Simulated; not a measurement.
# Bands by layer and vacuum level of monolayer T-SnS2

Aim: the bands that angle-resolved photoemission would see on monolayer T-SnS2, and the vacuum level.

Program: an electronic-structure code. Level of theory: DFT, PBEsol, plane-wave PAW, default files, scalar-relativistic, in the first sound run; inputs show where later runs differ. Results are calculated unless marked as measured.

Most raw output is cut from this account.

The database entry behind the starting cell differs from later determinations by our own check (c about 0.5 % short), so it need not match the best structure at ambient conditions.

## Step 1: The structure

Symmetry: P-3m1, No. 164, trigonal system. The conventional cell has a = 3.639 Å, b = 3.639 Å, c = 5.868 Å, α = 90.00°, β = 90.00°, γ = 120.00°. Nearest to Sn lie 6 S at 2.56 Å. Nearest to S lie 3 Sn at 2.56 Å. Farther neighbours and most contacts between anions are not listed.

## Step 2: The crystal that the slab is cut from

The crystal itself, as given and without relaxation, is the reference for what the surface changes.

input.yaml

```yaml
crystal:
  lattice:
    - [3.639, 0.0, 0.0]
    - [-1.8195, 3.1514664444, 0.0]
    - [0.0, 0.0, 5.868]
  atoms:
    - { symbol: Sn, position: [0.0, 0.0, 0.0] }
    - { symbol: S, position: [0.6666666667, 0.3333333333, 0.75] }
    - { symbol: S, position: [0.3333333333, 0.6666666667, 0.25] }
kpoints:
  mp_grid: { grid: [6, 6, 4] }
scf:
  occupations: { method: fermi_dirac, width: 0.02 }
  n_extra_bands: 4
hamiltonian:
  xc: pbesol
  pseudopotentials: { kind: paw }
output:
  forces: true
  stress: true
```

Launch:

```bash
$ dft run input.yaml --threads 4 --pin off --max-ram 10240MiB --backend cpu --events-out ev --progress --plain --runs-dir out
```

The job ended after 0.47 s (4 threads of Intel Xeon Platinum 8559C (Emerald Rapids), shared host; peak memory 0.41 GiB).

Numbers from this step:

```
free energy         : -7720.8205 eV
Fermi energy        : 7.254 eV
gap by band count   : 1.371 eV
symmetry operations : 12
pressure            : 1.194 GPa
```

The run ends at a pressure of 1.19 GPa, with forces up to 0.094 eV/Å.

## Step 3: Relaxation

System of this step: SnS2. The cell holds 3 atoms: 2 S and 1 Sn. Cell: a = 3.639 Å, b = 3.639 Å, c = 17.934 Å, α = 90.0°, β = 90.0°, γ = 120.0°. It derives from SnS2. How the cell was made: sheets cut from a layered crystal; 1 sheet. Regions: L1, 1 atom (1 S); L2, 1 atom (1 Sn); L3, 1 atom (1 S). Vacuum lies along c.

The cut or typed positions aren't at rest, and spectra shift with geometry, so the relaxation comes first. A dispersion term is on.

input.yaml

```yaml
crystal:
  lattice:
    - [3.639, 0.0, 0.0]
    - [-1.8195, 3.151466444, 0.0]
    - [0.0, 0.0, 17.934]
  atoms:
    - { symbol: S, position: [0.333333333, 0.666666667, 0.581799933] }
    - { symbol: Sn, position: [0.0, 0.0, 0.5] }
    - { symbol: S, position: [0.666666667, 0.333333333, 0.418200067] }
kpoints:
  mp_grid: { grid: [6, 6, 1] }
scf:
  occupations: { method: fermi_dirac, width: 0.02 }
  n_extra_bands: 8
hamiltonian:
  xc: pbesol
  pseudopotentials: { kind: paw }
  dispersion: d3bj
output:
  forces: true
  write_potential: true
  volumetric_format: []
relax:
  f_tol: 0.03
  max_steps: 45
```

Elapsed: 1.8 s, on 4 threads; peak memory 0.52 GiB; 5.5 s of CPU time.

The steps of the relaxation:

```tsv
step	energy less that of the first step (eV)	largest force component (eV/Å)
1	0.0000	0.0664
2	0.0001	0.0739
3	0.0000	0.0665
4	0.0001	0.0740
5	-0.0004	0.0005
```

Relaxation steps 2, 4 were tried and not accepted.

The run keeps the 12 symmetry operations that it works with, so distortions that break them were not tested.

Final coordinates:

```cif
data_structure
_symmetry_space_group_name_H-M 'P 1'
_symmetry_Int_Tables_number 1
_cell_length_a 3.6390
_cell_length_b 3.6390
_cell_length_c 17.9340
_cell_angle_alpha 90.000
_cell_angle_beta 90.000
_cell_angle_gamma 120.000
_cell_volume 205.67
loop_
_atom_site_label
_atom_site_type_symbol
_atom_site_fract_x
_atom_site_fract_y
_atom_site_fract_z
_atom_site_occupancy
S1 S 0.33333 0.66667 0.58213 1
Sn2 Sn 0.00000 0.00000 0.50000 1
S3 S 0.66667 0.33333 0.41787 1
```

A gap read on the k-mesh alone can miss the band edges.

Numbers from this step:

| Property | Result |
| --- | --- |
| free energy | -7721.3405 eV |
| Fermi energy | -1.666 eV |
| gap on the k-mesh | 1.540 eV |
| ionisation potential, upper face | 6.749 eV |
| upper vacuum level less the lowest empty level (Kohn–Sham affinity) | 5.209 eV |
| ionisation potential, lower face | 6.749 eV |

## Step 4: Layer-resolved bands, DOS and potential

The main run: bands along the zone's path, the projected DOS and the planar potential.

input.yaml

```yaml
crystal:
  lattice:
    - [3.6389999998, 0.0, 0.0]
    - [-1.8194999999, 3.1514664442, 0.0]
    - [0.0, 0.0, 17.934]
  atoms:
    - { symbol: S, position: [0.3333333333, 0.6666666667, 0.5821277096] }
    - { symbol: Sn, position: [0.0, 0.0, 0.5] }
    - { symbol: S, position: [0.6666666667, 0.3333333333, 0.4178722904] }
kpoints:
  mp_grid: { grid: [12, 12, 1] }
scf:
  occupations: { method: fermi_dirac, width: 0.02 }
  n_extra_bands: 8
hamiltonian:
  xc: pbesol
  pseudopotentials: { kind: paw }
output:
  forces: true
  write_potential: true
  volumetric_format: []
  efg: { contact_densities: true }
  dos:
    projected: true
    de: 0.05
    e_range: [-30, 12]
    method: { smearing: { sigma: 0.12, scheme: gaussian } }
  eigenstates:
    kpoints:
      - [0.33333333, 0.33333333, 0.0]
      - [0.31666667, 0.31666667, 0.0]
      - [0.3, 0.3, 0.0]
      - [0.28333333, 0.28333333, 0.0]
      - [0.26666667, 0.26666667, 0.0]
      - [0.25, 0.25, 0.0]
      # [... 40 more points ...]
      - [0.36666667, 0.26666667, 0.0]
      - [0.35, 0.3, 0.0]
    e_range: [-8.0, 6.0]
    unfold:
      supercell_matrix: [[1, 0, 0], [0, 1, 0], [0, 0, 1]]
      layers:
        axis: 3
        edges: [0.194832, 0.438404, 0.466544, 0.533456, 0.561596, 0.805168]
```

Run time: 2.8 s. Hardware: 4 threads; peak memory 0.6 GiB.

This step gave:

```
free energy                                                         : -7720.8051 eV
gap on the k-mesh                                                   : 1.542 eV
zero of energy                                                      : valence-band maximum
share of occupied states in no projected shell                      : 0.0058 of the occupied states in the window
ionisation potential, upper face                                    : 6.753 eV
upper vacuum level less the lowest empty level (Kohn–Sham affinity) : 5.211 eV
ionisation potential, lower face                                    : 6.753 eV
```

A(k,E), total over k along the path and E. Zero: valence-band maximum.

Values in eV⁻¹, 12 rows by 16 columns, each cell a mean:
```
1.42 1.07 1.26 1.93 1.73 1.50 1.79 1.69 1.62 1.06 0.85 0.92 1.08 1.09 1.53 1.46
0.05 0.06 0.08 0.12 0.71 1.06 0.33 0.68 0.93 0.82 0.81 0.84 0.84 0.50 0.06 0.05
0.09 0.11 0.17 0.42 0.70 0.52 0.84 0.60 0.53 0.14 0.06 0.05 0.06 0.05 0.06 0.09
0.78 0.77 0.72 0.48 0.21 0.55 0.85 0.78 0.42 0.77 0.75 0.21 0.10 0.50 0.80 0.79
0.04 0.05 0.05 0.05 0.05 0.07 0.10 0.09 0.07 0.07 0.16 0.71 0.82 0.41 0.06 0.04
0.15 0.33 0.57 0.42 0.55 1.32 1.76 1.39 0.90 0.87 0.86 0.81 0.75 0.33 0.19 0.14
1.58 1.38 1.19 1.93 2.08 2.51 2.49 2.78 2.50 1.31 0.95 0.99 1.06 1.46 1.55 1.58
0.11 0.48 0.89 0.54 1.50 0.51 0.10 0.19 0.86 1.40 1.65 1.63 1.60 1.13 0.48 0.11
1.52 1.31 1.15 1.46 0.26 0.05 0.04 0.04 0.13 0.77 0.42 0.16 0.17 0.65 1.28 1.50
1.04 0.90 0.60 0.09 0.08 0.11 0.12 0.12 0.10 0.09 0.55 0.82 0.81 0.83 0.90 1.06
0.05 0.06 0.14 0.75 0.80 0.76 0.76 0.76 0.78 0.80 0.38 0.08 0.10 0.08 0.06 0.05
0.34 0.74 0.75 0.13 0.03 0.02 0.02 0.02 0.03 0.05 0.50 0.80 0.75 0.71 0.59 0.31
```
Columns: k along the path (Å⁻¹) from 0 to 2.72; rows upwards: E (eV) from -6.92 to 6.24.

A(k,E), top over k along the path and E. Zero: valence-band maximum.

Ten even steps from '0' (0.00 eV⁻¹) to '9' (1.24 eV⁻¹), each cell a mean:
```
543223432211111243333334324555
000122244234443310000000021000
000000001210000122222222200000
000000000021012100000000000000
000000000001210000000000000000
222233322221012222000000000012
111100000001210001220000013221
000000000000000000012322220000
000000000000000000000001000000
000000000000000000000000000000
001222112467875444444433210000
764223578769999743334444577667
012334431362124474100000000100
000132003300000213654333210000
002310243000000021012333433200
332223410000000002100000012233
654222000000000000121000000256
011100000000000000001222223210
000000001223333220000000000000
000000221000000012200000000000
000012000000000000011000000000
001100000000000000000122111100
```
Columns: k along the path (Å⁻¹) from 0 to 2.72; rows upwards: E (eV) from -6.92 to 6.24.

A(k,E), middle over k along the path and E. Zero: valence-band maximum.

Values in eV⁻¹, 12 rows by 16 columns, each cell a mean:
```
0.47 0.35 0.40 0.53 0.49 0.50 0.59 0.56 0.51 0.29 0.21 0.22 0.25 0.26 0.47 0.48
0.01 0.02 0.02 0.03 0.17 0.26 0.10 0.17 0.22 0.17 0.15 0.14 0.13 0.09 0.02 0.01
0.02 0.02 0.04 0.10 0.16 0.11 0.17 0.12 0.12 0.03 0.01 0.01 0.01 0.01 0.01 0.02
0.17 0.16 0.16 0.11 0.05 0.11 0.18 0.16 0.09 0.19 0.19 0.05 0.02 0.11 0.17 0.17
0.01 0.01 0.01 0.01 0.01 0.01 0.02 0.01 0.01 0.01 0.04 0.17 0.19 0.09 0.01 0.01
0.02 0.04 0.07 0.05 0.05 0.12 0.17 0.13 0.07 0.06 0.06 0.06 0.06 0.04 0.03 0.02
0.20 0.16 0.12 0.19 0.21 0.33 0.31 0.36 0.33 0.19 0.14 0.14 0.15 0.16 0.18 0.20
0.02 0.06 0.11 0.09 0.29 0.09 0.01 0.03 0.16 0.21 0.29 0.33 0.34 0.23 0.08 0.02
0.25 0.28 0.30 0.33 0.05 0.01 0.01 0.01 0.03 0.17 0.09 0.03 0.04 0.15 0.27 0.25
0.24 0.18 0.12 0.02 0.02 0.03 0.03 0.03 0.03 0.02 0.12 0.16 0.15 0.15 0.18 0.24
0.01 0.01 0.04 0.23 0.24 0.22 0.22 0.22 0.23 0.24 0.11 0.02 0.02 0.02 0.01 0.01
0.12 0.26 0.24 0.04 0.01 0.01 0.01 0.01 0.01 0.01 0.15 0.25 0.24 0.23 0.21 0.11
```
Columns: k along the path (Å⁻¹) from 0 to 2.72; rows upwards: E (eV) from -6.92 to 6.24.

Peaks of A(k,E) at the labelled points: for each region the eleven nearest the zero at most, each over 6 % of that point's highest, and the highest may be left out; weight and spread sum the levels within three half widths or 0.3 eV, so near peaks share levels. Peaks of the spectral function, the first 40 of 63 rows:

```tsv
point	weight on	E (eV)	A (1/eV)	weight near the peak	rms spread of levels (eV)
K	total	-3.68	6.553	2	0
K	total	-3.26	3.527	1	0
K	total	-0.68	6.337	2	0
K	total	2.7	3.197	1	0
K	total	6.12	6.354	2	0
K	top	-3.68	1.762	0.534	0
K	top	-3.26	1.151	0.333	0
K	top	-0.68	2.144	0.677	0
K	top	2.7	1.093	0.342	0
K	top	6.12	1.659	0.522	0
K	middle	-3.68	1.623	0.506	0
K	middle	-3.28	0.307	0.067	0
K	middle	-0.68	0.822	0.259	0
K	middle	2.7	0.674	0.211	0
K	middle	6.12	2.089	0.658	0
Γ	total	-4.96	3.17	1	0
Γ	total	-0.9	3.623	1	0
Γ	total	-0.48	6.872	2	0
Γ	total	-0.1	6.749	2	0
Γ	total	2.5	3.229	1	0
Γ	total	3.76	3.243	1	0
Γ	total	5.42	6.447	2	0
Γ	top	-4.96	0.955	0.301	0
Γ	top	-0.9	1.143	0.314	0
Γ	top	-0.48	2.206	0.64	0
Γ	top	-0.1	2.318	0.691	0
Γ	top	2.5	0.69	0.213	0
Γ	top	3.76	0.718	0.221	0
Γ	top	5.42	1.182	0.364	0
Γ	middle	-4.96	0.929	0.294	0
Γ	middle	-0.9	0.466	0.131	0
Γ	middle	-0.48	0.806	0.237	0
Γ	middle	-0.1	0.648	0.188	0
Γ	middle	2.5	0.703	0.218	0
Γ	middle	3.76	0.66	0.203	0
Γ	middle	5.42	2.495	0.782	0
M	total	-6.82	3.191	1	0
M	total	-4.48	3.206	1	0
M	total	-2.3	3.855	2	0.101
M	total	-2.12	3.841	2	0.101
```

The DOS has structure finer than the step of the table below, so its rows give means over 2 eV, whole bins alone (the curve runs from -22.6 to 7.66 eV). Peaks (eV: height): total -20.6: 36.9, -11.0: 5.21, -0.3: 6.08, 6.2: 6.57; S 3p -2.1: 2.79, -0.3: 5.88, 2.7: 1.43, 6.2: 1.50; S 3s -11.0: 4.50; Sn 5p -4.0: 0.635, 5.2: 1.55, 5.7: 1.65, 6.2: 2.38; Sn 5s -6.7: 0.918, -6.1: 0.419, 2.1: 0.360, 2.7: 0.872.

The DOS by E, zero at the valence-band maximum; means over each step; values in states/eV/cell:

```tsv
E (eV)	total	S 3p	S 3s	Sn 5p	Sn 5s	Sn 4d
-20	4.98	0.0148	0.0111	0.00190	2.7e-4	4.95
-18	0	0	0	0	0	0
-16	0	0	0	0	0	0
-14	0.197	0.00981	0.112	0.0188	0.0560	1.5e-4
-12	1.50	0.0307	1.10	0.271	0.0857	0.00860
-10	0.299	0.00237	0.260	0.0252	0.00733	0.00388
-8	0.0430	0.0159	0.00163	1.9e-5	0.0251	3.8e-5
-6	0.902	0.335	0.155	0.00362	0.401	0.00106
-4	1.12	0.698	0.0718	0.311	0.0170	0.00185
-2	1.86	1.42	0.0576	0.338	0.0141	0.00315
0	2.08	2.00	0.00951	0.0332	0.00362	0.00930
2	0.891	0.495	0.0103	0.0247	0.316	4.4e-4
4	0.424	0.107	0.0493	0.183	0.0418	6.7e-5
6	3.17	0.636	0.116	1.27	0.00542	1.8e-4
```

Sums over each group's atoms; a table of it gives point samples, which can step over narrow peaks. The DOS of the group by E, zero at the valence-band maximum; values in states/eV:

```tsv
E (eV)	layer 1: S 3p	layer 3: S 3p	layer 2: Sn 5p	layer 1: S 3s	layer 3: S 3s	layer 2: Sn 5s	layer 2: Sn 4d
-14	0	0	0	4.7e-6	4.7e-6	5.8e-6	0
-12	0.0121	0.0121	0.161	0.233	0.233	0.0636	0.00137
-10	0	0	0	0	0	0	0
-8	0	0	0	0	0	0	0
-6	0.0913	0.0913	0.00456	0.0459	0.0459	0.225	5.3e-4
-4	0.595	0.595	0.601	0.0432	0.0432	1.1e-4	0.00292
-2	0.918	0.918	0.418	0.0418	0.0418	0.0120	0.00310
0	0.579	0.579	0.00342	2.1e-4	2.1e-4	1.3e-4	0.00632
2	0.229	0.229	0.0327	0.00487	0.00487	0.309	5.4e-4
4	0.00286	0.00286	0.0479	0.00852	0.00852	0	0
6	0.394	0.394	1.47	0.0537	0.0537	0.00420	2.4e-4
```

Simulated valence spectra by photon energy, shown to 13 eV, since a deeper line would dwarf them at some energies; the 100 % can be that line's tail at the edge; this run's widths, added to any smearing of the DOS itself: Gaussian 0.35 eV, Lorentzian 0.2 eV plus 0.08 an eV of depth. Intensity against binding energy, zero at the valence-band maximum; values in % of the maximum within 13 eV:

```tsv
binding energy (eV)	21.2 eV	100 eV	600 eV	1486.7 eV	5414.7 eV
-1.0	2.61	2.89	4.06	4.48	2.39
-0.5	6.47	6.75	7.93	7.89	3.75
0.0	42.3	42.6	43.2	38.1	14.7
0.5	98.9	98.8	98.9	86.5	33.7
1.0	60.9	60.3	61.8	56.6	25.8
1.5	32.3	31.0	34.1	34.5	20.5
2.0	44.7	42.1	47.1	49.9	32.9
2.5	42.0	38.9	44.7	49.2	34.8
3.0	30.9	28.6	34.4	39.5	29.6
3.5	25.7	23.8	29.8	35.4	27.5
4.0	24.9	22.8	29.3	35.8	29.2
4.5	14.7	14.9	20.8	27.0	24.3
5.0	8.85	12.8	20.3	29.4	31.9
5.5	7.36	12.3	20.6	31.3	37.1
6.0	6.96	11.8	20.5	31.9	40.1
6.5	7.84	13.0	22.7	35.9	47.6
7.0	6.13	10.3	18.7	29.5	38.7
7.5	2.55	5.04	10.6	16.3	18.1
8.0	1.25	3.42	8.29	12.5	11.7
8.5	0.795	3.20	8.34	12.6	10.8
9.0	0.573	3.60	9.54	14.6	12.3
9.5	0.443	4.75	12.2	19.1	16.6
10.0	-	7.52	18.2	29.2	26.7
10.5	-	14.7	33.3	54.7	52.8
11.0	-	25.7	56.1	93.6	93.1
11.5	-	25.8	56.7	94.9	95.1
12.0	-	19.6	44.6	74.3	74.4
12.5	-	14.6	35.1	57.9	57.3
```

Maxima picked by a test of local sharpness, so broad peaks and shoulders can be missing; peaks within 0.45 eV of a curve's cut are left out. Valence peaks, by row:

```tsv
photon energy (eV)	binding energy (eV)	height (% of the maximum within 13 eV)	main shell	its share (%)
21.2	6.618	7.928	S 3p	96.77
21.2	2.218	48.09	S 3p	86.8
21.2	0.4683	100	S 3p	98.78
100	20.67	122.4	Sn 4d	99.49
100	11.22	27.45	S 3s	89.09
100	6.568	13.07	S 3p	58.35
100	5.168	13.09	S 3p	58.65
100	2.168	45.08	S 3p	92.3
100	0.4683	100	S 3p	98.17
600	20.67	654.7	Sn 4d	99.85
600	11.22	59.83	S 3s	78.78
600	6.618	22.94	Sn 5s	32.53
600	5.218	21.26	S 3s	33.93
600	2.218	50.78	S 3p	76.97
600	0.4683	100	S 3p	92.48
1487	20.67	896.1	Sn 4d	99.84
1487	11.22	100	S 3s	79.68
1487	6.618	36.32	Sn 5s	47.74
1487	5.268	31.72	S 3s	38.37
1487	3.918	36.16	S 3p	42.68
1487	2.218	54.6	S 3p	58.49
1487	0.4683	87.41	S 3p	86.45
5415	20.67	399.8	Sn 4d	99.65
5415	11.27	100	S 3s	81.85
5415	6.618	48.53	Sn 5s	73.22
5415	3.968	29.25	Sn 5p	47.51
5415	2.268	37.23	Sn 5p	45.19
5415	0.5183	33.9	S 3p	71.39
```

From the valence-band maximum. Table of planar mean, electrostatic potential by z:

```tsv
z (Å)	planar mean, electrostatic potential (eV)
0	6.75
1	6.75
2	6.75
3	6.75
4	6.75
5	6.74
6	6.38
7	-0.779
8	-4.82
9	-0.871
10	-4.89
11	0.158
12	6.45
13	6.74
14	6.75
15	6.75
16	6.75
17	6.75
```

The intensity has structure finer than the step of the table below, so its rows give means over 1 eV, whole bins alone (the curve runs from -22.6 to 1.46 eV). Peaks (eV: height): S K-beta -0.5: 99.7; S K-beta, E along x -0.4: 79.7; S K-beta, E along y -0.4: 79.7; S K-beta, E along z -0.5: 143; S L2,3 -11.1: 99.7.

Shapes are the site's partial DOS without matrix elements, which overweights lines from ligand s bands. The intensity by emission energy less the core level's binding energy, zero at the valence-band maximum; means over each step; values in % of the unpolarised maximum:

```tsv
emission energy less the core level's binding energy (eV)	S K-beta	S K-beta, E along x	S K-beta, E along y	S K-beta, E along z	S L2,3
-22	0.232	0.227	0.227	0.241	0.625
-21	0.367	0.362	0.362	0.378	1.06
-20	0.334	0.332	0.332	0.338	0.997
-19	0.240	0.237	0.237	0.246	0.904
-18	0.219	0.214	0.214	0.229	1.09
-17	0.235	0.226	0.226	0.252	1.51
-16	0.278	0.261	0.261	0.311	2.36
-15	0.370	0.330	0.330	0.450	4.42
-14	0.605	0.487	0.487	0.843	12.0
-13	0.988	0.791	0.791	1.38	30.8
-12	1.14	0.989	0.989	1.43	63.9
-11	1.04	0.993	0.993	1.15	83.8
-10	0.999	1.03	1.03	0.928	22.6
-9	1.36	1.51	1.51	1.08	7.00
-8	2.72	3.25	3.25	1.66	4.05
-7	7.54	9.51	9.51	3.60	6.94
-6	9.90	10.7	10.7	8.19	11.2
-5	12.9	12.1	12.1	14.5	12.0
-4	24.3	27.0	27.0	18.8	6.86
-3	35.8	37.6	37.6	32.2	6.41
-2	48.1	48.5	48.5	47.2	6.08
-1	73.7	62.6	62.6	96.0	2.66
0	58.3	52.3	52.3	70.5	1.07
```

Sums over each group's atoms; left-over states aren't shared out by site. Site centres, by row:

```tsv
group	element	shell	occupied states	centre of occupied part (eV)	centre up to the window's top (eV)
layer 1	S	3s	1.783	-10.49	-9.025
layer 1	S	3p	4.528	-2.097	-0.5944
layer 2	Sn	5s	1.22	-7.664	-3.824
layer 2	Sn	5p	2.006	-5.699	1.422
layer 2	Sn	4d	9.998	-20.59	-20.59
layer 3	S	3s	1.783	-10.49	-9.025
layer 3	S	3p	4.528	-2.097	-0.5944
```

(Part 1 of 2 ends here.)

[Logs are printed without paths, hosts, clocks, repeated set-up lines and the standing remarks that a program may print on its own settings, such as how far it seeks lower states.]

[Hosts, paths, dates, database ids (printed as entryN), source tags and the programs' standing remarks are cut or masked in the printed files.]

[Maps of the electrostatic potential energy from the program leave out the sawtooth potential of an applied field or a dipole correction, so their vacuum need not be flat; work functions include it.]
